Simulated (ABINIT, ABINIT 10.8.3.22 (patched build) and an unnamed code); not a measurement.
# Do two plane-wave codes agree on CsBH4 (F-43m)?

At matched settings, how closely do two programs agree for CsBH4 (F-43m)?

Method: LDA and many-body steps on it, plane waves, in ABINIT 10.8.3.22 (patched build) and the unnamed code.

Report form: the programs' logs are mostly left out.

### 1. Starting point

The structure is cubic, space group F-43m (No. 216). Conventional cell: a = 7.332 Å, b = 7.332 Å, c = 7.332 Å, α = 90.00°, β = 90.00°, γ = 90.00°. Nearest to Cs lie 12 H at 3.12 Å and 6 B at 3.67 Å. Nearest to B lie 4 H at 1.23 Å and 6 Cs at 3.67 Å. H has 1 B at 1.23 Å and 3 H at 2.00 Å and 3 Cs at 3.12 Å nearest. Farther neighbours are not listed.

Structure file:

```cif
data_structure
_symmetry_space_group_name_H-M 'F-43m'
_symmetry_Int_Tables_number 216
_cell_length_a 7.3320
_cell_length_b 7.3320
_cell_length_c 7.3320
_cell_angle_alpha 90.000
_cell_angle_beta 90.000
_cell_angle_gamma 90.000
_cell_volume 394.15
loop_
_atom_site_label
_atom_site_type_symbol
_atom_site_symmetry_multiplicity
_atom_site_Wyckoff_symbol
_atom_site_fract_x
_atom_site_fract_y
_atom_site_fract_z
_atom_site_occupancy
Cs1 Cs 4 a 0.00000 0.00000 0.00000 1
B1 B 4 b 0.50000 0.00000 0.00000 1
H1 H 16 e 0.09662 0.40338 0.09662 1
```

The cell and positions are those that the Materials Project relaxed with its own functionals (PBE, PBE+U or r2SCAN), kept fixed. Spin-orbit coupling is left out unless a step names it.

### 2. Empty states on the mesh, 2×2×2 mesh, 184 bands

This step: ABINIT 10.8.3.22 (patched build); DFT, LDA, plane waves, norm-conserving pseudopotentials.

The sums over transitions need many empty states on a uniform mesh; this step solves for them.

Contents of run.abi:

```
acell 3*1.0 Angstrom
rprim 
  0.000000000000 3.665985860000 3.665985860000
  3.665985860000 0.000000000000 3.665985860000
  3.665985860000 3.665985860000 0.000000000000
ntypat 3
znucl 55 5 1
natom 6
typat 1 2 3 3 3 3
xred 
  0.000000000000 0.000000000000 0.000000000000
  0.500000000000 0.500000000000 0.500000000000
  0.596621622500 0.596621622500 0.596621622500
  0.210135132500 0.596621622500 0.596621622500
  0.596621622500 0.596621622500 0.210135132500
  0.596621622500 0.210135132500 0.596621622500
pp_dirpath "pseudos"
pseudos "Cs.upf, B.upf, H.upf"
ecut 34
ngkpt 2 2 2
nshiftk 1
shiftk 0 0 0
kptopt 1
chksymbreak 0
iscf -2
irdden 1
istwfk *1
nband 184
nbdbuf 16
tolwfr 1e-09
nstep 60
prtvol 0
indata_prefix "in"
outdata_prefix "out"
tmpdata_prefix "tmp"
```

Run with:

```console
$ abinit run.abi > log
```

This step gave:

```
gap                                                           : 5.297 eV
k of the valence top                                          : 0.5, 0.5, 0
k of the conduction bottom                                    : 0.5, 0.5, 0
least direct gap                                              : 5.297 eV
k points computed                                             : 3
lowest point of the top converged band, above the valence top : 72.7306 eV
```

On this mesh the gap is 5.297 eV.

The density comes from a self-consistent run that is not shown.

### 3. Screening, 2×2×2 mesh, 73 bands, screening to 114.3 eV

The RPA dielectric matrix is built and inverted for each q.

This step: RPA screening on LDA, plane waves, norm-conserving pseudopotentials.

Changes to run.abi since step 2:

```diff
@@ -24,10 +24,11 @@
 chksymbreak 0
-iscf -2
-irdden 1
 istwfk *1
-nband 184
-nbdbuf 16
-tolwfr 1e-09
-nstep 60
-prtvol 0
+occopt 1
+irdwfk 1
+optdriver 3
+nband 73
+ecuteps 4.2
+inclvkb 2
+awtr 1
+symchi 1
 indata_prefix "in"
```

Run with:

```console
$ abinit run.abi > log
```

Numbers from this step:

| Property | Result |
| --- | --- |
| ε∞ with local fields, on this mesh, along the program's q direction | 2.348 |
| the same without local fields | 2.742 |
| plasma frequency | 14.96 eV |
| plane waves in the screening matrix | 283 |

Local fields lower ε∞ by 14 %. On a Γ-centred mesh this coarse the value itself is usually too large, while a short band sum pulls it down.

### 4. ABINIT, norm-conserving, Godby-Needs plasmon pole

The self-energy is evaluated for the states that the input lists, and the levels follow from it, in one-shot runs by the linearised quasiparticle equation.

This step: G0W0 on LDA, plane waves, norm-conserving pseudopotentials.

Changes to run.abi since step 3:

```diff
@@ -27,8 +27,17 @@
 irdwfk 1
-optdriver 3
+optdriver 4
 nband 73
+gwcalctyp 0
+ecutsigx 34
+symsigma 1
+nkptgw 2
+kptgw 
+  0.5000000000 0.5000000000 0.0000000000
+  0.0000000000 0.0000000000 0.0000000000
+bdgw 
+  7 10
+  6 12
 ecuteps 4.2
-inclvkb 2
-awtr 1
-symchi 1
+irdscr 1
+ppmodel 1
 indata_prefix "in"
```

Run with:

```console
$ abinit run.abi > log
```

This step gave:

| Item | Value |
| --- | --- |
| G0W0 gap on the points computed | 7.998 eV |
| starting gap on the mesh | 5.297 eV |
| k of the valence top | 0.5, 0.5, 0 |
| k of the conduction bottom | 0.5, 0.5, 0 |
| Z at the valence top | 0.81 |
| Z at the conduction bottom | 0.87 |
| least direct G0W0 gap on the computed points | 7.998 eV |

The gap on the mesh goes from 5.30 eV to 8.00 eV, a correction of +2.70 eV.

### 5. Screening, 2×2×2 mesh, 73 bands, screening to 114.3 eV

This step: RPA screening on LDA, plane waves, norm-conserving pseudopotentials.

Changes to run.abi since step 4:

```diff
@@ -27,17 +27,14 @@
 irdwfk 1
-optdriver 4
+optdriver 3
 nband 73
-gwcalctyp 0
-ecutsigx 34
-symsigma 1
-nkptgw 2
-kptgw 
-  0.5000000000 0.5000000000 0.0000000000
-  0.0000000000 0.0000000000 0.0000000000
-bdgw 
-  7 10
-  6 12
 ecuteps 4.2
-irdscr 1
-ppmodel 1
+inclvkb 2
+awtr 1
+symchi 1
+gwcalctyp 2
+nfreqre 16
+freqremax 40 eV
+nfreqim 8
+spmeth 1
+nomegasf 120
 indata_prefix "in"
```

Run with:

```console
$ abinit run.abi > log
```

Numbers from this step:

```yaml
eps_infinity_with_local_fields_on_this_mesh_along_the_program_s_q_direction: 2.349
the_same_without_local_fields: 2.743
plasma_frequency: 14.96 eV
plane_waves_in_the_screening_matrix: 283
```

### 6. ABINIT, norm-conserving, contour deformation

This step: G0W0 on LDA, plane waves, norm-conserving pseudopotentials.

Changes to run.abi since step 5:

```diff
@@ -27,14 +27,16 @@
 irdwfk 1
-optdriver 3
+optdriver 4
 nband 73
+gwcalctyp 2
+ecutsigx 34
+symsigma 1
+nkptgw 2
+kptgw 
+  0.5000000000 0.5000000000 0.0000000000
+  0.0000000000 0.0000000000 0.0000000000
+bdgw 
+  7 10
+  6 12
 ecuteps 4.2
-inclvkb 2
-awtr 1
-symchi 1
-gwcalctyp 2
-nfreqre 16
-freqremax 40 eV
-nfreqim 8
-spmeth 1
-nomegasf 120
+irdscr 1
 indata_prefix "in"
```

Run with:

```console
$ abinit run.abi > log
```

This step gave:

```
G0W0 gap on the points computed              : 7.985 eV
starting gap on the mesh                     : 5.297 eV
k of the valence top                         : 0.5, 0.5, 0
k of the conduction bottom                   : 0.5, 0.5, 0
Z at the valence top                         : 0.803
Z at the conduction bottom                   : 0.866
least direct G0W0 gap on the computed points : 7.985 eV
```

Against G0W0 in ABINIT (2×2×2 mesh, 73 bands, screening to 114.3 eV, Godby-Needs plasmon pole), the gap moves by −0.013 eV.

### 7. The unnamed code, norm-conserving, Godby-Needs plasmon pole

This step: unnamed code; G0W0 on LDA, plane waves, norm-conserving pseudopotentials.

G0W0 replaces the xc potential by the self-energy, built once from these orbitals. Only a window of levels is corrected, while the sums run over the empty bands that the input names.

Contents of input.yaml:

```yaml
crystal:
  lattice:
    - [0.0, 3.66598586, 3.66598586]
    - [3.66598586, 0.0, 3.66598586]
    - [3.66598586, 3.66598586, 0.0]
  atoms:
    - { symbol: Cs, position: [0.0, 0.0, 0.0] }
    - { symbol: B, position: [0.5, 0.5, 0.5] }
    - { symbol: H, position: [0.5966216225, 0.5966216225, 0.5966216225] }
    - { symbol: H, position: [0.2101351325, 0.5966216225, 0.5966216225] }
    - { symbol: H, position: [0.5966216225, 0.5966216225, 0.2101351325] }
    - { symbol: H, position: [0.5966216225, 0.2101351325, 0.5966216225] }
kpoints:
  mp_grid: { grid: [2, 2, 2] }
hamiltonian:
  xc: lda
  pseudopotentials: { kind: nc, accuracy: standard }
scf:
  occupations: { method: fixed }
gw:
  n_empty_bands: 65
  ecut_chi: 114.29
  qp_bands: [v2, c2]
  qp_kpoints: [[0.5, 0.5, 0.0], [0.0, 0.0, 0.0]]
  screening: { model: godby_needs }
  pair_densities: pseudo
  plasmon_pole_fit_frequency: 14.9629
basis:
  ecutwfc: 925.19
```

Run with:

```console
$ dft run input.yaml --threads 1 --pin off --max-ram 1382MiB --backend cpu --events-out ev --progress --plain --runs-dir out
```

Run time: 7.2 s. Hardware: 1 thread; peak memory 0.34 GiB.

This step gave:

```yaml
g0w0_gap_on_the_points_computed: 8.150 eV
starting_gap_on_the_mesh: 5.284 eV
z_at_the_valence_top: 0.7996
z_at_the_conduction_bottom: 0.8601
k_of_the_valence_top: 0, -0.5, -0.5
k_of_the_conduction_bottom: 0, -0.5, -0.5
gap_by_the_linearised_equation: 8.186 eV
```

Against G0W0 in ABINIT (2×2×2 mesh, 73 bands, screening to 114.3 eV, Godby-Needs plasmon pole), the gap moves by +0.152 eV.

### 8. The unnamed code, PAW, contour deformation

This step: G0W0 on LDA, plane waves, PAW.

Changes to input.yaml since step 7:

```diff
@@ -16,3 +16,2 @@
   xc: lda
-  pseudopotentials: { kind: nc, accuracy: standard }
 scf:
@@ -24,6 +23,2 @@
   qp_kpoints: [[0.5, 0.5, 0.0], [0.0, 0.0, 0.0]]
-  screening: { model: godby_needs }
-  pair_densities: pseudo
-  plasmon_pole_fit_frequency: 14.9629
-basis:
-  ecutwfc: 925.19
+  screening: { model: contour_deformation }
```

Elapsed: 2.4 s, on 1 thread; peak memory 0.33 GiB.

This step gave:

```
G0W0 gap on the points computed : 8.105 eV
starting gap on the mesh        : 5.279 eV
Z at the valence top            : 0.7925
Z at the conduction bottom      : 0.8557
k of the valence top            : 0, -0.5, -0.5
k of the conduction bottom      : 0, -0.5, -0.5
gap by the linearised equation  : 8.155 eV
```

Against G0W0 in ABINIT (2×2×2 mesh, 73 bands, screening to 114.3 eV, contour deformation), the gap moves by +0.120 eV.

### 9. The unnamed code, norm-conserving, contour deformation

This step: G0W0 on LDA, plane waves, norm-conserving pseudopotentials.

Changes to input.yaml since step 8:

```diff
@@ -16,2 +16,3 @@
   xc: lda
+  pseudopotentials: { kind: nc, accuracy: standard }
 scf:
@@ -24 +25,4 @@
   screening: { model: contour_deformation }
+  pair_densities: pseudo
+basis:
+  ecutwfc: 925.19
```

Wall time 5.2 s (1 thread); peak memory 0.34 GiB.

This step gave:

| Item | Value |
| --- | --- |
| G0W0 gap on the points computed | 8.125 eV |
| starting gap on the mesh | 5.284 eV |
| k of the valence top | 0, -0.5, -0.5 |
| k of the conduction bottom | 0, -0.5, -0.5 |
| gap by the linearised equation | 8.177 eV |

Against G0W0 in ABINIT (2×2×2 mesh, 73 bands, screening to 114.3 eV, contour deformation), the gap moves by +0.140 eV.

### 10. Side by side

Times are wall times on the hardware named with each run, good to a factor of about two.

```
                                              run   mesh  bands  screening cutoff (eV)  DFT gap (eV)  gap on the mesh (eV)  direct (eV)  ε∞ used   time
ABINIT, norm-conserving, Godby-Needs plasmon pole  2×2×2     73                  114.3         5.297                 7.998        7.998     2.35      -
     ABINIT, norm-conserving, contour deformation  2×2×2     73                  114.3         5.297                 7.985        7.985     2.35      -
unnamed code, norm-conserving, Godby-Needs plasmon pole  2×2×2     73                 114.29         5.284                 8.150            -     2.35  7.2 s
                unnamed, PAW, contour deformation  2×2×2     73                 114.29         5.279                 8.105            -     2.35  2.4 s
    unnamed, norm-conserving, contour deformation  2×2×2     73                 114.29         5.284                 8.125            -     2.35  5.2 s
```

### 11. Results

| Item | Value |
| --- | --- |
| ABINIT, norm-conserving, Godby-Needs plasmon pole | 7.998 eV |
| ABINIT, norm-conserving, contour deformation | 7.985 eV |
| unnamed code, norm-conserving, Godby-Needs plasmon pole | 8.150 eV |
| unnamed code, PAW, contour deformation | 8.105 eV |
| unnamed code, norm-conserving, contour deformation | 8.125 eV |
| known limits | not at the basis limit; no spin-orbit coupling; coarse k mesh |

**Reading.** The unnamed code, norm-conserving, Godby-Needs plasmon pole lies +0.152 eV from ABINIT, norm-conserving, Godby-Needs plasmon pole; the starts differ by −0.013 eV and the shifts by +0.165 eV. The unnamed code solves the quasiparticle equation for its root while ABINIT linearises it; linearised, the unnamed code gives 8.186 eV, +0.188 eV from ABINIT. The unnamed code, PAW, contour deformation lies +0.120 eV from ABINIT, norm-conserving, contour deformation; the starts differ by −0.019 eV and the shifts by +0.139 eV. The unnamed code solves the quasiparticle equation for its root while ABINIT linearises it; linearised, the unnamed code gives 8.155 eV, +0.170 eV from ABINIT. The unnamed code, norm-conserving, contour deformation lies +0.140 eV from ABINIT, norm-conserving, contour deformation; the starts differ by −0.013 eV and the shifts by +0.153 eV. The unnamed code solves the quasiparticle equation for its root while ABINIT linearises it; linearised, the unnamed code gives 8.177 eV, +0.192 eV from ABINIT. Rows with PAW differ in potentials and in the treatment of core-valence exchange; only pairs with norm-conserving files and the same frequency model test the programs themselves. The unnamed code builds its density on the GW mesh itself and its time holds the whole chain; ABINIT read a density from a denser mesh. Bands and cutoff are finite, so the gap is not at the basis limit. The miss can reach some tenths of an eV and take either sign; the mesh is an error of its own. In the G0W0 runs levels were corrected at 2 k points alone, so a gap called «on the mesh» is the least over those, and an edge elsewhere would be missed. The 2×2×2 mesh is coarse for this cell (its supercell is 10 Å along the shortest edge). The RPA ε∞ on it, from the LDA start, is 2.35; such meshes misread the long-range screening, most where the gap is narrow. The many-body steps are scalar-relativistic: spin-orbit coupling is not in them.

[Paths, hosts, dates, memory and timing lines, banners, echoed tables and standing remarks are left out of the program output.]

[Logs are printed without paths, hosts, clocks, repeated set-up lines and the standing remarks that a program may print on its own settings, such as how far it seeks lower states.]

[Runs of the session that timed out or met a known fault of the program may be left out.]

[Hosts, paths, dates, database ids (printed as entryN), source tags and the programs' standing remarks are cut or masked in the printed files.]

[G0W0 gaps are taken among the corrected bands and points alone; a level outside them can change the order at an edge.]

[Where the unnamed code stands beside ABINIT at settings called matched, ABINIT's density can come from a denser mesh and the files from another edition; pairs whose starting gaps differed by over 0.03 eV were left out, so agreement reads better than it is.]
